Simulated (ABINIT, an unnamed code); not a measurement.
GaAs (F-43m), treated twice.

Symmetry: F-43m, No. 216, cubic system. The conventional cell has a = 5.654 Å, b = 5.654 Å, c = 5.654 Å, α = 90.00°, β = 90.00°, γ = 90.00°. Nearest to Ga lie 4 As at 2.45 Å. As has 4 Ga at 2.45 Å nearest. Farther neighbours are not listed.

```xyz
2
Lattice="0.0000 2.8269 2.8269 2.8268 0.0000 2.8268 2.8268 2.8269 0.0000" Properties=species:S:1:pos:R:3 pbc="T T T"
Ga    0.0000    0.0000    0.0000
As    1.4134    1.4134    1.4134
```

The cell and positions come from the Crystallography Open Database and are kept as given unless a step says otherwise.

The first (ABINIT, G0W0 on PBE, norm-conserving files, 6×6×6 mesh, 140 bands, screening to 176.9 eV, Godby-Needs plasmon pole) moved the gap on the mesh from 0.51 eV to 1.11 eV.

What gap does the second give (unnamed code, G0W0 on PBE, norm-conserving files, 6×6×6 mesh, 140 bands, screening to 176.87 eV, contour deformation)?

1.03 eV, that is −0.08 eV from the first. These two treatments agree here; that need not hold for other pole counts or grids.

In the G0W0 run levels were corrected at 1 k point alone, so a gap called «on the mesh» is the least over those, and an edge elsewhere would be missed.

The 6×6×6 mesh is coarse for this cell (its supercell is 24 Å along the shortest edge). The RPA ε∞ on it, from the PBE start, is 51.94; such meshes misread the long-range screening, most where the gap is narrow.

Wall times in the study that this comes from, which may hold more runs than are used here (PBE, GaAs, 2 atoms, k-mesh 6×6×6), on shared hosts:

| program | run | cutoff | bands | empty bands | screening cutoff | frequencies | hardware | wall time |
| --- | --- | --- | --- | --- | --- | --- | --- | --- |
| unnamed code | G0W0 | 1224.5 eV | – | 118 | 176.9 eV | contour deformation | 4 threads of Intel Xeon 6975P-C (Granite Rapids) | 97 s |

Each time is that of one step. Some steps read the files of earlier runs, which need not all be listed here.

[Paths, hosts, dates, memory and timing lines, banners, echoed tables and standing remarks are left out of the program output.]

[Logs are printed without paths, hosts, clocks, repeated set-up lines and the standing remarks that a program may print on its own settings, such as how far it seeks lower states.]

[Runs of the session that timed out or met a known fault of the program may be left out.]

[Hosts, paths, dates, database ids (printed as entryN), source tags and the programs' standing remarks are cut or masked in the printed files.]

[G0W0 gaps are taken among the corrected bands and points alone; a level outside them can change the order at an edge.]

[Where the unnamed code stands beside ABINIT at settings called matched, ABINIT's density can come from a denser mesh and the files from another edition; pairs whose starting gaps differed by over 0.03 eV were left out, so agreement reads better than it is.]
